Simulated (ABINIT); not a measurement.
# BeSe (F-43m): G0W0 in ABINIT against the plane-wave cutoff, part 2 of 2

Aim: move the plane-wave cutoff of a G0W0 run on BeSe (F-43m) over a wide range.

ABINIT 10.8.3; PBE and many-body steps on it, plane waves. Known limits of the many-body steps: not at the basis limit; exchange with frozen shells missing; no spin-orbit coupling; coarse k mesh.

So far. Step 5 (Empty states on the mesh, 4×4×4 mesh, 32 bands): On this mesh the gap is 2.536 eV. Step 6 (Screening, 4×4×4 mesh, 28 bands, screening to 106.1 eV): Local fields lower ε∞ by 12 %. On a Γ-centred mesh this coarse the value itself is usually too large, while a short band sum pulls it down.

The database entry behind the starting cell differs from later determinations by our own check (about 1.3 % short), so it need not match the best structure at ambient conditions.

## Step 8: Screening, 4×4×4 mesh, 28 bands, screening to 106.1 eV

This step: RPA screening on PBE, plane waves, norm-conserving pseudopotentials.

run.abi

```
acell 3*1.0 Angstrom
rprim 
  -0.000000000000 2.535000000000 2.535000000000
  2.535000000000 0.000000000000 2.535000000000
  2.535000000000 2.535000000000 -0.000000000000
ntypat 2
znucl 4 34
natom 2
typat 1 2
xred 
  0.000000000000 0.000000000000 0.000000000000
  0.250000000000 0.250000000000 0.250000000000
pp_dirpath "pseudos"
pseudos "Be.upf, Se.upf"
ecut 31
ngkpt 4 4 4
nshiftk 1
shiftk 0 0 0
kptopt 1
chksymbreak 0
istwfk *1
occopt 1
irdwfk 1
optdriver 3
nband 28
ecuteps 3.9
inclvkb 2
awtr 1
symchi 1
indata_prefix "in"
outdata_prefix "out"
tmpdata_prefix "tmp"
```

Command:

```bash
$ OMP_NUM_THREADS=1 mpirun -n 4 abinit run.abi > log
```

Numbers of over 12 decimals in the logs are rounded to 6 here.

Log:

```text
.Version 10.8.3 of ABINIT. v10.8.2 released Aug 2026.

 Symmetries : space group F-4 3 m (#216); Bravais cF (face-center cubic)
[... echo of the input left out ...]
== DATASET  1 ==================================================================
-   mpi_nproc: 4, omp_nthreads: 1 (-1 if OMP is not activated)

--- !DatasetInfo
iteration_state: {dtset: 1, }
dimensions: {natom: 2, nkpt: 8, mband: 28, nsppol: 1, nspinor: 1, nspden: 1, mpw: 1837, }
cutoff_energies: {ecut:  31.0, pawecutdg:  -1.0, }
electrons: {nelect:   2.00000000E+01, charge:   0.00000000E+00, occopt:   1.00000000E+00, tsmear:   1.00000000E-02, }

 SCREENING: Calculation of the susceptibility and dielectric matrices

 Based on a program developped by R.W. Godby, V. Olevano, G. Onida, and L. Reining.
 Incorporated in ABINIT by V. Olevano, G.-M. Rignanese, and M. Torrent.
.Using double precision arithmetic ; gwpc =  8

[... cell and pseudopotentials left out ...]
--------------------------------------------------------------------------------

 ==== K-mesh for the wavefunctions ====
 Number of points in the irreducible wedge :     8
[... list of points left out ...]
 Together with 24 symmetry operations and time-reversal symmetry
 yields    64 points in the full Brillouin Zone.

 ==== Q-mesh for the screening function ====
 Number of points in the irreducible wedge :     8
[... list of points left out ...]
 Together with 24 symmetry operations and time-reversal symmetry
 yields    64 points in the full Brillouin Zone.

 setmesh: FFT mesh size selected  =    24x   24x   24
          total number of points  =        13824

 vcoul_init : cutoff-mode = AUXILIARY_FUNCTION
 q-points for optical limit:   1
     1)      0.000010    0.000020    0.000030

- screening: taking advantage of time-reversal symmetry
- Maximum band index for partially occupied states nbvw = 10
- Remaining bands to be divided among processors   nbcw = 18
- Number of bands treated by each node ~4

 Number of electrons calculated from density =   20.0000; Expected =   20.0000
 average of density, n =  0.090964
 r_s =    1.3794
 omega_plasma =   29.0931 [eV]

 calculating chi0 at frequencies [eV] :
  1    0.000000E+00    0.000000E+00
  2    0.000000E+00    2.909312E+01

--------------------------------------------------------------------------------
  q-point number  1        q = ( 0.000000, 0.000000, 0.000000) [r.l.u.]
--------------------------------------------------------------------------------
[... chi0 elements left out ...]
 For q-point:  0.000010 0.000020 0.000030
  dielectric constant =   6.8687
  dielectric constant without local fields =   7.8457

  Average fulfillment of the sum rule on Im[epsilon] for q-point    1 :     27.87  [%]
[... wings left out ...]
  q-point number  2        q = ( 0.250000, 0.000000, 0.000000) [r.l.u.]
--------------------------------------------------------------------------------
[... chi0 elements left out ...]
  Average fulfillment of the sum rule on Im[epsilon] for q-point    2 :     43.53  [%]

 [... 6 further q-points ...]
```

Elapsed: 6.3 s, on 4 MPI ranks of Arm Neoverse N1, shared host; peak memory 0.38 GiB.

Numbers from this step:

```
ε∞ with local fields, on this mesh, along the program's q direction : 6.869
the same without local fields                                       : 7.846
plasma frequency                                                    : 29.09 eV
plane waves in the screening matrix                                 : 65
```

## Step 9: 31 Ha

The self-energy is evaluated for the states that the input lists, and the levels follow from it, in one-shot runs by the linearised quasiparticle equation.

This step: G0W0 on PBE, plane waves, norm-conserving pseudopotentials.

Edit run.abi of step 8 so:

```diff
@@ -23,8 +23,17 @@
 irdwfk 1
-optdriver 3
+optdriver 4
 nband 28
+gwcalctyp 0
+ecutsigx 31
+symsigma 1
+nkptgw 2
+kptgw 
+  0.0000000000 0.0000000000 0.0000000000
+  0.5000000000 0.5000000000 0.0000000000
+bdgw 
+  8 14
+  9 12
 ecuteps 3.9
-inclvkb 2
-awtr 1
-symchi 1
+irdscr 1
+ppmodel 1
 indata_prefix "in"
```

Log:

```text
.Version 10.8.3 of ABINIT. v10.8.2 released Aug 2026.

 Symmetries : space group F-4 3 m (#216); Bravais cF (face-center cubic)
[... echo of the input left out ...]
== DATASET  1 ==================================================================
-   mpi_nproc: 4, omp_nthreads: 1 (-1 if OMP is not activated)

--- !DatasetInfo
iteration_state: {dtset: 1, }
dimensions: {natom: 2, nkpt: 8, mband: 28, nsppol: 1, nspinor: 1, nspden: 1, mpw: 1837, }
cutoff_energies: {ecut:  31.0, pawecutdg:  -1.0, }
electrons: {nelect:   2.00000000E+01, charge:   0.00000000E+00, occopt:   1.00000000E+00, tsmear:   1.00000000E-02, }

 SIGMA: Calculation of the GW corrections

 Based on a program developped by R.W. Godby, V. Olevano, G. Onida, and L. Reining.
 Incorporated in ABINIT by V. Olevano, G.-M. Rignanese, and M. Torrent.
.Using double precision arithmetic ; gwpc =  8

[... cell and pseudopotentials left out ...]
--------------------------------------------------------------------------------

 ==== K-mesh for the wavefunctions ====
 Number of points in the irreducible wedge :     8
[... list of points left out ...]
 Together with 24 symmetry operations and time-reversal symmetry
 yields    64 points in the full Brillouin Zone.

 ==== Q-mesh for screening function ====
 Number of points in the irreducible wedge :     8
[... list of points left out ...]
 Together with 24 symmetry operations and time-reversal symmetry
 yields    64 points in the full Brillouin Zone.

 vcoul_init : cutoff-mode = AUXILIARY_FUNCTION
 q-points for optical limit:   1
     1)      0.000010    0.000020    0.000030
 setmesh: FFT mesh size selected  =    36x   36x   36
          total number of points  =        46656

 Number of electrons calculated from density =   20.0000; Expected =   20.0000
[...]
number of omega for Sigma on real axis              0
 max omega for Sigma on real axis  [eV]           0.00
 zcut for avoiding poles [eV]                     0.10

 EPSILON^-1 parameters (SCR file):
 dimension of the eps^-1 matrix on file             65
 dimension of the eps^-1 matrix used                65
 number of plane-waves for wavefunctions          1837
 number of bands                                    28
 number of q-points in IBZ                           8
 number of frequencies                               2
 number of real frequencies                          1
 number of imag frequencies                          1

 matrix elements of self-energy operator (all in [eV])

 Perturbative Calculation

--- !SelfEnergy_ee
iteration_state: {dtset: 1, }
kpoint     : [   0.000,    0.000,    0.000, ]
spin       : 1
KS_gap     :    4.708
QP_gap     :    6.443
Delta_QP_KS:    1.734
data: !SigmaeeData |
     Band     E0 <VxcDFT>   SigX SigC(E0)      Z dSigC/dE  Sig(E)    E-E0       E
        8   4.095 -14.354 -18.036   2.446   0.816  -0.226 -15.362  -1.008   3.087
        9   4.095 -14.354 -18.036   2.446   0.816  -0.226 -15.362  -1.008   3.087
       10   4.095 -14.354 -18.036   2.446   0.816  -0.226 -15.362  -1.008   3.087
[...]
--- !SelfEnergy_ee
iteration_state: {dtset: 1, }
kpoint     : [   0.500,    0.500,    0.000, ]
spin       : 1
KS_gap     :    5.358
QP_gap     :    7.104
Delta_QP_KS:    1.745
data: !SigmaeeData |
     Band     E0 <VxcDFT>   SigX SigC(E0)      Z dSigC/dE  Sig(E)    E-E0       E
[...]
11   6.644  -9.431  -5.251  -3.367   0.831  -0.203  -8.755   0.676   7.320
       12   8.338 -10.236  -5.562  -3.470   0.827  -0.210  -9.241   0.995   9.334

== END DATASET(S) ==============================================================
================================================================================

 -outvars: echo values of variables after computation  --------
           etotal      0.0000000000E+00
            nband          28
             nkpt           8
          spgroup         216
 [... the other variables as echoed above ...]

 Calculation completed.
```

Elapsed: 3.5 s, on 4 MPI ranks; peak memory 0.37 GiB; 14 s of CPU time.

This step gave:

* G0W0 gap on the points computed: 4.233 eV
* starting gap on the mesh: 2.549 eV
* k of the valence top: 0, 0, 0
* k of the conduction bottom: 0.5, 0.5, 0
* Z at the valence top: 0.816
* Z at the conduction bottom: 0.831
* least direct G0W0 gap on the computed points: 6.442 eV

The gap on the mesh goes from 2.55 eV to 4.23 eV, a correction of +1.68 eV.

## Step 10: Screening, 4×4×4 mesh, 28 bands, screening to 106.1 eV

This step: RPA screening on PBE, plane waves, norm-conserving pseudopotentials.

Edit run.abi of step 9 so:

```diff
@@ -14,3 +14,3 @@
 pseudos "Be.upf, Se.upf"
-ecut 31
+ecut 39
 ngkpt 4 4 4
@@ -23,17 +23,8 @@
 irdwfk 1
-optdriver 4
+optdriver 3
 nband 28
-gwcalctyp 0
-ecutsigx 31
-symsigma 1
-nkptgw 2
-kptgw 
-  0.0000000000 0.0000000000 0.0000000000
-  0.5000000000 0.5000000000 0.0000000000
-bdgw 
-  8 14
-  9 12
 ecuteps 3.9
-irdscr 1
-ppmodel 1
+inclvkb 2
+awtr 1
+symchi 1
 indata_prefix "in"
```

Log:

```text
.Version 10.8.3 of ABINIT. v10.8.2 released Aug 2026.

 Symmetries : space group F-4 3 m (#216); Bravais cF (face-center cubic)
[... echo of the input left out ...]
== DATASET  1 ==================================================================
-   mpi_nproc: 4, omp_nthreads: 1 (-1 if OMP is not activated)

--- !DatasetInfo
iteration_state: {dtset: 1, }
dimensions: {natom: 2, nkpt: 8, mband: 28, nsppol: 1, nspinor: 1, nspden: 1, mpw: 2637, }
cutoff_energies: {ecut:  39.0, pawecutdg:  -1.0, }
[...]
--------------------------------------------------------------------------------
[... chi0 elements left out ...]
 For q-point:  0.000010 0.000020 0.000030
  dielectric constant =   6.9100
  dielectric constant without local fields =   7.8941

  Average fulfillment of the sum rule on Im[epsilon] for q-point    1 :     27.82  [%]
[... wings left out ...]
  q-point number  2        q = ( 0.250000, 0.000000, 0.000000) [r.l.u.]
--------------------------------------------------------------------------------
[... chi0 elements left out ...]
  Average fulfillment of the sum rule on Im[epsilon] for q-point    2 :     43.40  [%]

 [... 6 further q-points ...]
```

Run time: 6.8 s. Hardware: 4 MPI ranks; peak memory 0.41 GiB.

Numbers from this step:

| Quantity | Value |
| --- | --- |
| ε∞ with local fields, on this mesh, along the program's q direction | 6.91 |
| the same without local fields | 7.894 |
| plasma frequency | 29.09 eV |
| plane waves in the screening matrix | 65 |

## Step 11: 39 Ha

This step: G0W0 on PBE, plane waves, norm-conserving pseudopotentials.

Edit run.abi of step 10 so:

```diff
@@ -23,8 +23,17 @@
 irdwfk 1
-optdriver 3
+optdriver 4
 nband 28
+gwcalctyp 0
+ecutsigx 39
+symsigma 1
+nkptgw 2
+kptgw 
+  0.0000000000 0.0000000000 0.0000000000
+  0.5000000000 0.5000000000 0.0000000000
+bdgw 
+  8 14
+  9 12
 ecuteps 3.9
-inclvkb 2
-awtr 1
-symchi 1
+irdscr 1
+ppmodel 1
 indata_prefix "in"
```

Log:

```text
.Version 10.8.3 of ABINIT. v10.8.2 released Aug 2026.

 Symmetries : space group F-4 3 m (#216); Bravais cF (face-center cubic)
[... echo of the input left out ...]
== DATASET  1 ==================================================================
-   mpi_nproc: 4, omp_nthreads: 1 (-1 if OMP is not activated)

--- !DatasetInfo
iteration_state: {dtset: 1, }
dimensions: {natom: 2, nkpt: 8, mband: 28, nsppol: 1, nspinor: 1, nspden: 1, mpw: 2637, }
cutoff_energies: {ecut:  39.0, pawecutdg:  -1.0, }
[...]
Band     E0 <VxcDFT>   SigX SigC(E0)      Z dSigC/dE  Sig(E)    E-E0       E
[...]
11   6.631  -9.438  -5.262  -3.366   0.831  -0.203  -8.765   0.673   7.305
       12   8.295 -10.266  -5.601  -3.467   0.826  -0.210  -9.276   0.990   9.285

== END DATASET(S) ==============================================================
================================================================================

 -outvars: echo values of variables after computation  --------
           etotal      0.0000000000E+00
            nband          28
             nkpt           8
          spgroup         216
 [... the other variables as echoed above ...]

 Calculation completed.
```

Wall time 3.9 s (4 MPI ranks); peak memory 0.51 GiB; 15 s of CPU time.

This step gave:

```yaml
g0w0_gap_on_the_points_computed: 4.215 eV
starting_gap_on_the_mesh: 2.536 eV
k_of_the_valence_top: 0, 0, 0
k_of_the_conduction_bottom: 0.5, 0.5, 0
least_direct_g0w0_gap_on_the_computed_points: 6.429 eV
```

Against the run before, the gap moves by −0.018 eV.

## Step 12: Screening, 4×4×4 mesh, 28 bands, screening to 106.1 eV

This step: RPA screening on PBE, plane waves, norm-conserving pseudopotentials.

Edit run.abi of step 11 so:

```diff
@@ -14,3 +14,3 @@
 pseudos "Be.upf, Se.upf"
-ecut 39
+ecut 49
 ngkpt 4 4 4
@@ -23,17 +23,8 @@
 irdwfk 1
-optdriver 4
+optdriver 3
 nband 28
-gwcalctyp 0
-ecutsigx 39
-symsigma 1
-nkptgw 2
-kptgw 
-  0.0000000000 0.0000000000 0.0000000000
-  0.5000000000 0.5000000000 0.0000000000
-bdgw 
-  8 14
-  9 12
 ecuteps 3.9
-irdscr 1
-ppmodel 1
+inclvkb 2
+awtr 1
+symchi 1
 indata_prefix "in"
```

Log:

```text
.Version 10.8.3 of ABINIT. v10.8.2 released Aug 2026.

 Symmetries : space group F-4 3 m (#216); Bravais cF (face-center cubic)
[... echo of the input left out ...]
== DATASET  1 ==================================================================
-   mpi_nproc: 4, omp_nthreads: 1 (-1 if OMP is not activated)

--- !DatasetInfo
iteration_state: {dtset: 1, }
dimensions: {natom: 2, nkpt: 8, mband: 28, nsppol: 1, nspinor: 1, nspden: 1, mpw: 3647, }
cutoff_energies: {ecut:  49.0, pawecutdg:  -1.0, }
[...]
--------------------------------------------------------------------------------
[... chi0 elements left out ...]
 For q-point:  0.000010 0.000020 0.000030
  dielectric constant =   6.9117
  dielectric constant without local fields =   7.8960

  Average fulfillment of the sum rule on Im[epsilon] for q-point    1 :     27.82  [%]
[... wings left out ...]
  q-point number  2        q = ( 0.250000, 0.000000, 0.000000) [r.l.u.]
--------------------------------------------------------------------------------
[... chi0 elements left out ...]
  Average fulfillment of the sum rule on Im[epsilon] for q-point    2 :     43.40  [%]

 [... 6 further q-points ...]
```

It took 9.1 s on 4 MPI ranks; peak memory 0.47 GiB; 36 s of CPU time.

Numbers from this step:

```yaml
eps_infinity_with_local_fields_on_this_mesh_along_the_program_s_q_direction: 6.912
the_same_without_local_fields: 7.896
plasma_frequency: 29.09 eV
plane_waves_in_the_screening_matrix: 65
```

## Step 13: 49 Ha

This step: G0W0 on PBE, plane waves, norm-conserving pseudopotentials.

Edit run.abi of step 12 so:

```diff
@@ -23,8 +23,17 @@
 irdwfk 1
-optdriver 3
+optdriver 4
 nband 28
+gwcalctyp 0
+ecutsigx 49
+symsigma 1
+nkptgw 2
+kptgw 
+  0.0000000000 0.0000000000 0.0000000000
+  0.5000000000 0.5000000000 0.0000000000
+bdgw 
+  8 14
+  9 12
 ecuteps 3.9
-inclvkb 2
-awtr 1
-symchi 1
+irdscr 1
+ppmodel 1
 indata_prefix "in"
```

Log:

```text
.Version 10.8.3 of ABINIT. v10.8.2 released Aug 2026.

 Symmetries : space group F-4 3 m (#216); Bravais cF (face-center cubic)
[... echo of the input left out ...]
== DATASET  1 ==================================================================
-   mpi_nproc: 4, omp_nthreads: 1 (-1 if OMP is not activated)

--- !DatasetInfo
iteration_state: {dtset: 1, }
dimensions: {natom: 2, nkpt: 8, mband: 28, nsppol: 1, nspinor: 1, nspden: 1, mpw: 3647, }
cutoff_energies: {ecut:  49.0, pawecutdg:  -1.0, }
[...]
Band     E0 <VxcDFT>   SigX SigC(E0)      Z dSigC/dE  Sig(E)    E-E0       E
[...]
11   6.631  -9.438  -5.264  -3.367   0.831  -0.203  -8.767   0.671   7.302
       12   8.293 -10.268  -5.608  -3.467   0.826  -0.210  -9.282   0.985   9.278

== END DATASET(S) ==============================================================
================================================================================

 -outvars: echo values of variables after computation  --------
           etotal      0.0000000000E+00
            nband          28
             nkpt           8
          spgroup         216
 [... the other variables as echoed above ...]

 Calculation completed.
```

It took 4.6 s on 4 MPI ranks; peak memory 0.63 GiB.

This step gave:

```
G0W0 gap on the points computed              : 4.212 eV
starting gap on the mesh                     : 2.536 eV
k of the valence top                         : 0, 0, 0
k of the conduction bottom                   : 0.5, 0.5, 0
least direct G0W0 gap on the computed points : 6.427 eV
```

Against the run before, the gap moves by −0.003 eV.

## Step 14: Side by side

Times are wall times on 4 MPI ranks of Arm Neoverse N1, shared host, good to a factor of about two. A run's time includes the screening step that it read.

```csv
run,mesh,bands,screening cutoff (eV),DFT gap (eV),gap on the mesh (eV),direct (eV),ε∞ used,time
23 Ha,4×4×4,28,106.1,2.689,4.461,6.477,6.46,9.3 s
31 Ha,4×4×4,28,106.1,2.549,4.233,6.442,6.87,9.8 s
39 Ha,4×4×4,28,106.1,2.536,4.215,6.429,6.91,11 s
49 Ha,4×4×4,28,106.1,2.536,4.212,6.427,6.91,14 s
```

## Step 15: Summary of results

* 23 Ha: 4.461 eV
* 31 Ha: 4.233 eV
* 39 Ha: 4.215 eV
* 49 Ha: 4.212 eV
* known limits: not at the basis limit; exchange with frozen shells missing; no spin-orbit coupling; coarse k mesh

**Reading.** The setting moved: plane-wave cutoff. From 23 Ha to 49 Ha the gap moves by −0.25 eV. It holds to 0.03 eV from 31 Ha on. Bands and screening cutoff are coupled, so a series along one setting does not show full convergence. Bands and cutoff are finite, so the gap is not at the basis limit. The miss can reach some tenths of an eV and take either sign; the mesh is an error of its own. In the G0W0 runs levels were corrected at 2 k points alone, so a gap called «on the mesh» is the least over those, and an edge elsewhere would be missed. The 4×4×4 mesh is coarse for this cell, which bears on the long-range parts of exchange and screening. The norm-conserving file of at least one element keeps a d shell over frozen s and p shells of the same row. Exchange with those shells is missing from the self-energy, an error of 0.3 to 0.9 eV in cases checked, whose sign depends on which edge lies on those atoms. The many-body steps are scalar-relativistic: spin-orbit coupling is not in them.

[Paths, hosts, dates, memory and timing lines, banners, echoed tables and standing remarks are left out of the program output.]

[Logs are printed without paths, hosts, clocks, repeated set-up lines and the standing remarks that a program may print on its own settings, such as how far it seeks lower states.]

[Runs of the session that timed out or met a known fault of the program may be left out.]

[Hosts, paths, dates, database ids (printed as entryN), source tags and the programs' standing remarks are cut or masked in the printed files.]

[G0W0 gaps are taken among the corrected bands and points alone; a level outside them can change the order at an edge.]

[Where the unnamed code stands beside ABINIT at settings called matched, ABINIT's density can come from a denser mesh and the files from another edition; pairs whose starting gaps differed by over 0.03 eV were left out, so agreement reads better than it is.]
